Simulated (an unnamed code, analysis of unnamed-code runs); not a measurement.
# V_O (F centre) (0) in a 64-atom cell of MgO (Fm-3m), part 2 of 2

One charge state (0) of a vacancy in MgO (Fm-3m), run in a cell of 64 host atoms with 1 O taken out.

unnamed code; plane-wave PAW DFT, PBEsol; relaxation and single points of a defect supercell.

So far: The starting structure; Relaxing the atoms, PBEsol.

### 3. Single point on the relaxed structure

Level of this step: plane-wave PAW DFT, PBEsol; single point of a neutral defect supercell on the structure relaxed with PBEsol (unnamed code).

This run also reports how far each state near the gap is spread.

q0.point/input.yaml

```yaml
crystal:
  checkpoint: "../q0.relax_smeared.run"
  host: checkpoint
basis:
  ecutwfc: 420
  xc_grid: 2
hamiltonian:
  xc: pbesol
kpoints:
  mp_grid: { grid: [1, 1, 1] }
scf:
  occupations: { method: fermi_dirac, width: 0.01 }
  max_iter: 60
output:
  forces: true
  eigenvalues: true
  charged_corrections:
    epsilon: 3.25
    static_epsilon: 10.37
    defect_position: [0.25, 0.5, 0.5]
  eigenstates: { localisation: true }
  populations: true
  band_densities: [{ bands: [v1, v1] }, { bands: [c1, c1] }]
  write_density: true
  write_potential: true
  volumetric_format: npy
checkpoint:
  read: "../q0.relax_smeared.run"
  write: "../q0.point.run"
  compress: false
  write_wavefunctions: false
  write_every: 100000
```

On the command line:

```bash
$ dft run input.yaml --threads 4 --pin off --max-ram 7536MiB --backend cpu --events-out ev --progress --plain --runs-dir out
```

Numbers of over 12 decimals in the logs are rounded to 6 here.

The log of the run:

```text
[...]
Warning: the atoms were moved onto the symmetric positions of the space group found under crystal.symmetry.tolerance 1.0e-5 (fractional; [...]
Warning: checkpoint.read: the run can stay near the saved state's solution: 54 site(s) moved relative to the saved geometry (max |Δs| = 6.364e-6 fractional); [...]
crystal.checkpoint: the structure is that of <dir>, a `relax` run, at its step 5: its result, under pbesol at a charge of 0 e; 63 atoms read, 0 with a starting moment; crystal.structure_sha256 for this input is
[...]
Crystal: 63 atoms, lattice volume = 598.823 Å³
Basis set: ecut = 420 eV, 11753 PW (Γ), exchange–correlation on 120×120×120 points (8 copies of the dense FFT grid, shifted against one another)
Bands: 316, of which v1, the nominal top of the filled ones, is band 253 counted from 1 (252 counted from 0)
Symmetry: 48 space group operations
[...]
k-points: 1
[...]
iter 1 solved again at ethr=2.11e-8 eV; its pass at ethr=3.10e-3 eV (dr2=1.07e-4 eV) is discarded
[...]
SCF iter   3: F=-78662.611419 eV  HF=-78662.611419 eV  |F-HF|=1.13e-8  |Δ(HF+E_count)|=   6.20e-9  Δρ=3.12e-6  dr2=1.34e-8  ethr=8.25e-12  ⟨swp⟩=6.0  Hψ=1649  notcnv=0
SCF 1 converged in 3 iterations: F = -78662.611419 eV  dr2 = 1.34e-8
[...]
SCF converged after 3 iterations
Free energy (F): -78662.611419 eV
[...]
Internal energy: -78662.611419 eV  (E = F + TS)
E sigma→0 (E₀):  -78662.611419 eV
Fermi energy:    11.586517 eV
[...]
--- Forces (eV/Å), atoms counted from 1 ---
  atom   1  Mg     0.00021513    -0.00000000    -0.00000000
  atom   2  Mg    -0.00004584    -0.00004584    -0.00004584
  [... 9 atoms left out ...]
  atom  12  Mg    -0.00000000     0.00090687    -0.00000000
  [... 3 atoms left out ...]
  atom  16  O      0.00000000    -0.00075676     0.00075676
  [... 2 atoms left out ...]
  atom  19  Mg    -0.00000000    -0.00000000     0.00090687
  [... 5 atoms left out ...]
  atom  25  Mg     0.00090687     0.00000000    -0.00000000
  [... 1 atom left out ...]
  atom  27  Mg    -0.00000000     0.00000000    -0.00090687
  atom  28  Mg     0.00000000    -0.00090687     0.00000000
  [... 16 atoms left out ...]
  atom  45  O      0.00075676    -0.00075676    -0.00000000
  [... 6 atoms left out ...]
  atom  52  O      0.00075676     0.00000000    -0.00075676
  [... 3 atoms left out ...]
  atom  56  Mg    -0.00090687    -0.00000000     0.00000000
  [... 3 atoms left out ...]
  atom  60  O      0.00075676     0.00000000     0.00075676
  [... 3 atoms left out ...]
  max |Σ_I F_I| component: 8.67e-19 eV/Å
--- Band table (eV) ---
[...]
--- Löwdin populations: 63 sites ---
  site symbol       q [e]
     0     Mg      8.4783
     1     Mg      8.4731
  [... 9 atoms left out ...]
    11     Mg      8.6112
  [... 3 atoms left out ...]
    15      O      7.3835
  [... 2 atoms left out ...]
    18     Mg      8.6112
  [... 5 atoms left out ...]
    24     Mg      8.6112
  [... 1 atom left out ...]
    26     Mg      8.6112
    27     Mg      8.6112
  [... 16 atoms left out ...]
    44      O      7.3835
  [... 6 atoms left out ...]
    51      O      7.3835
  [... 3 atoms left out ...]
    55     Mg      8.6112
  [... 3 atoms left out ...]
    59      O      7.3835
  [... 3 atoms left out ...]
  spilling = 0.010267 (of n_electrons = 506.000000)
--- Band densities, each state counted as filled ---
  window                                       electrons  max residual (eV)  cut levels
  bands: [v1, v1]                               2.000000            6.5e-10           0
  bands: [c1, c1]                               2.000000             6.6e-6           0
```

Run time: 5.3 s. Hardware: 4 threads of AMD EPYC 7B13 (Zen 3), shared host; peak memory 0.88 GiB.

From eigenstates.tsv, first k-point; energies on the run's zero. The participation number counts the atoms that a state is spread over, of 63; bands count from 0.

| spin | band | energy (eV) | occupation | participation | largest share on | share |
| --- | --- | --- | --- | --- | --- | --- |
| both | 247 | 7.231 | 2.00 | 20.2 | O6 | 0.09 |
| both | 248 | 7.231 | 2.00 | 21.1 | O22 | 0.08 |
| both | 249 | 7.822 | 2.00 | 33.6 | O13 | 0.04 |
| both | 250 | 7.822 | 2.00 | 33.6 | O5 | 0.04 |
| both | 251 | 7.822 | 2.00 | 33.5 | O6 | 0.04 |
| both | 252 | 10.172 | 2.00 | 14.0 | Mg12 | 0.10 |
| both | 253 | 13.001 | 0.00 | 61.4 | O38 | 0.02 |
| both | 254 | 14.604 | 0.00 | 16.3 | Mg25 | 0.12 |
| both | 255 | 14.604 | 0.00 | 16.5 | Mg19 | 0.11 |
| both | 256 | 14.604 | 0.00 | 13.7 | Mg12 | 0.16 |
| both | 257 | 15.622 | 0.00 | 58.4 | O22 | 0.02 |

Under PBEsol at the zone centre alone, the highest filled state is spread over 14 of 63 atoms, and the lowest empty one, 2.83 eV above it, is spread over 61 of 63 atoms.

Valence electrons by atom (Löwdin), nearest atoms first, with the excess over far atoms of the same element, which can also hold differences between inequivalent host sites (the log counts sites from 0):

```csv
atom,distance from the centre (Å),electrons,excess
Mg56,2.13,8.611,0.136
Mg12,2.13,8.611,0.136
Mg27,2.13,8.611,0.136
Mg19,2.14,8.611,0.136
Mg28,2.14,8.611,0.136
Mg25,2.14,8.611,0.136
O45,2.98,7.383,0.007
O60,2.98,7.383,0.007
```

Smooth density of the highest filled band in the ac plane at fractional y = 0.500, through the centre, with atoms of Mg and O within 0.45 Å of it.

Ten steps, logarithmic in the rise over the least value, from '_' (0.00 Å⁻³) to '@' (0.13 Å⁻³), each cell a mean:
```
__________....____________....__..--==::____..__
..____________________....::::..____..____..::::
::..__________________..::----::..______..::----
::__________..________..--==----::..__..::--====
--::..____--==..____::::++++==--::..__..::--==**
####--__..==++--__..++%%**++--::........::--==**
@@##--..----__==::..++@@##::......______......==
**==::==********++--::++++::__________________==
..::++**%%%%%%%%##**--....____________________..
..==**%%@@@@@@@@%%##++::________________________
--++##%%@@@@@@@@@@%%**==--..________..________::
--==%%@@@@@@@@@@@@%%**__++==..____....______::++
==++##@@@@@@@@@@@@%%**--==--______....______..==
::++##%%@@@@@@@@@@%%**--..______________________
__--**##%%@@@@%%%%##==..________________________
==::--**########**++::----..__________________::
%%**::--==++==++==::==%%##::__..______________==
%%%%==__::==----....**@@##--::::..__..__..::--==
++++::____==++::__..==++****==--........::--++**
::________..::________..======--::..__..::--====
::____________________..------::..____..::------
..____________________..::::::..________..::::::
________________________......____::--..__......
..________......________..______..====::______..
```
Columns run along a (8.4 Å), rows up along c (8.4 Å). Atoms in or near the plane, at fractional coordinates: Mg at (0.00, 0.00), Mg at (0.25, 0.25), O at (0.00, 0.25), O at (0.25, 0.00), Mg at (0.00, 0.50), Mg at (0.25, 0.75), O at (0.00, 0.75), Mg at (0.50, 0.00), Mg at (0.75, 0.25), O at (0.50, 0.25), O at (0.75, 0.00), Mg at (0.50, 0.50), Mg at (0.75, 0.75), O at (0.50, 0.75) and more.

Smooth density of the lowest empty band in the ac plane at fractional y = 0.500, through the centre, with atoms of Mg and O within 0.45 Å of it.

Ten steps, logarithmic in the rise over the least value, from '_' (-0.002 Å⁻³) to '@' (0.061 Å⁻³), each cell a mean:
```
======--==##%%**--========------==**##++------==
--==++==--==++==--======----------====----------
--==++++==------==++==--------------------------
==--==++====--==++==----++==------------------++
%%==--==============--**%%##==--------------**%%
%%--------==++==------**@@@@==----====------##@@
==::::----::__------::::****----==========--++**
::::::--========----::::------==============----
--::--==++******++==------====++========++++====
----==++**######**++------==++==--------========
==--++**##########**==--======--==**##++--======
--..++**##%%%%####**==__====----++%%@@##----==++
==--++**####%%####**==::======--==##%%**----====
----==**########**++==----======--==++----======
--::--++********++==------==++++==----====++====
--::----==++++++==--::::----==++++======++====--
::::::::----..----::::::--==--============----==
**--------==--------::==%%%%==----====------**@@
%%==--======++======--**@@@@==----====------##@@
**--================--++****----------------==**
----==++==----====++==--------------------------
--==++==--------==++====------------------------
========--**##++--======----------++**==--------
======--++%%@@##--========------==##%%**------==
```
Columns run along a (8.4 Å), rows up along c (8.4 Å). Atoms in or near the plane, at fractional coordinates: Mg at (0.00, 0.00), Mg at (0.25, 0.25), O at (0.00, 0.25), O at (0.25, 0.00), Mg at (0.00, 0.50), Mg at (0.25, 0.75), O at (0.00, 0.75), Mg at (0.50, 0.00), Mg at (0.75, 0.25), O at (0.50, 0.25), O at (0.75, 0.00), Mg at (0.50, 0.50), Mg at (0.75, 0.75), O at (0.50, 0.75) and more.

Electrostatic potential energy in the ac plane at fractional y = 0.500, through the centre, with atoms of Mg and O within 0.45 Å of it. With pseudopotentials it is smooth inside the atoms' cores, unlike the true potential.

Ten even steps from '0' (-68 eV) to '9' (12 eV), each cell a mean:
```
148984469962148984469962
679998789986679998789986
999999999999999999999999
899998789999999998789999
579973258986579974368986
358960037974359960038974
469972148984469962148984
789986679998789986679998
999999999999999999999999
889999999998889999999998
368999999974258986579973
038999999961027974359850
148999999972038984469962
679999999986679998789986
999999999999999999999999
899998889999899998789999
579974368986579974368986
358961038974359961038974
469961048974459962048984
799986579998789986679998
999999899999999999999999
789999899998789999899998
368986579974358986579974
037974358960028974359960
```
Columns run along a (8.4 Å; values clipped at the 3rd and 97th percentile), rows up along c (8.4 Å). Atoms in or near the plane, at fractional coordinates: Mg at (0.00, 0.00), Mg at (0.25, 0.25), O at (0.00, 0.25), O at (0.25, 0.00), Mg at (0.00, 0.50), Mg at (0.25, 0.75), O at (0.00, 0.75), Mg at (0.50, 0.00), Mg at (0.75, 0.25), O at (0.50, 0.25), O at (0.75, 0.00), Mg at (0.50, 0.50), Mg at (0.75, 0.75), O at (0.50, 0.75) and more.

From the caveats of place-levels on the PBEsol run of this state at the zone centre alone, each cut to its opening words:

- charge 0: its only k-point is the zone centre, where a defect's energies can be off by tenths of an eV or more

### 4. Results

```json
{"charge": "0", "total moment": "none, the run has no spin polarisation", "energy gained in the first finished relaxation of this state as set up": "0.97 eV, from the randomly displaced start", "largest displacement from the ideal sites": "0.02 Å", "atoms nearest to the centre": "Mg 2.13, Mg 2.13, Mg 2.13, Mg 2.14, Mg 2.14, Mg 2.14 Å", "highest filled state at the first k-point": "spread over 14 of 63 atoms", "lowest empty state at the first k-point": "2.83 eV above it, spread over 61 of 63 atoms"}
```

In words: At charge 0 the cell relaxes by 0.97 eV from its start (a figure that depends in part on that start) in its first finished relaxation; after the last one (PBEsol) atoms stand up to 0.02 Å from the ideal sites; at the first k-point the highest filled state is spread over 14 of 63 atoms and the lowest empty one lies 2.83 eV above it. place-levels (PBEsol) holds charge 0 at 0 μB, and puts (+1/0) at 2.34 eV above the valence top, with a gap of 4.61 eV. The energy fell by 0.969 eV from the randomly displaced start; against the sites as typed, Mg27 ends farthest off, by 0.02 Å, once the mean shift is taken out. What this leaves open: sampling at the zone centre alone can move energies of charged and open-shell states by tenths of an eV or more in cells of this size; the images are only 8.4 Å apart; PBEsol makes the gap too small and tends to spread out bound carriers.

[Logs are printed without paths, hosts, clocks, repeated set-up lines and the standing remarks that a program may print on its own settings, such as how far it seeks lower states.]

[Hosts, paths, dates, database ids (printed as entryN), source tags and the programs' standing remarks are cut or masked in the printed files.]

[A defect's name tells the site on which it was built; relaxed atoms can leave that site.]

[For some hosts the program warned that the k-mesh of the response run may be too coarse for force constants and the static dielectric constant; such warnings are not shown here.]
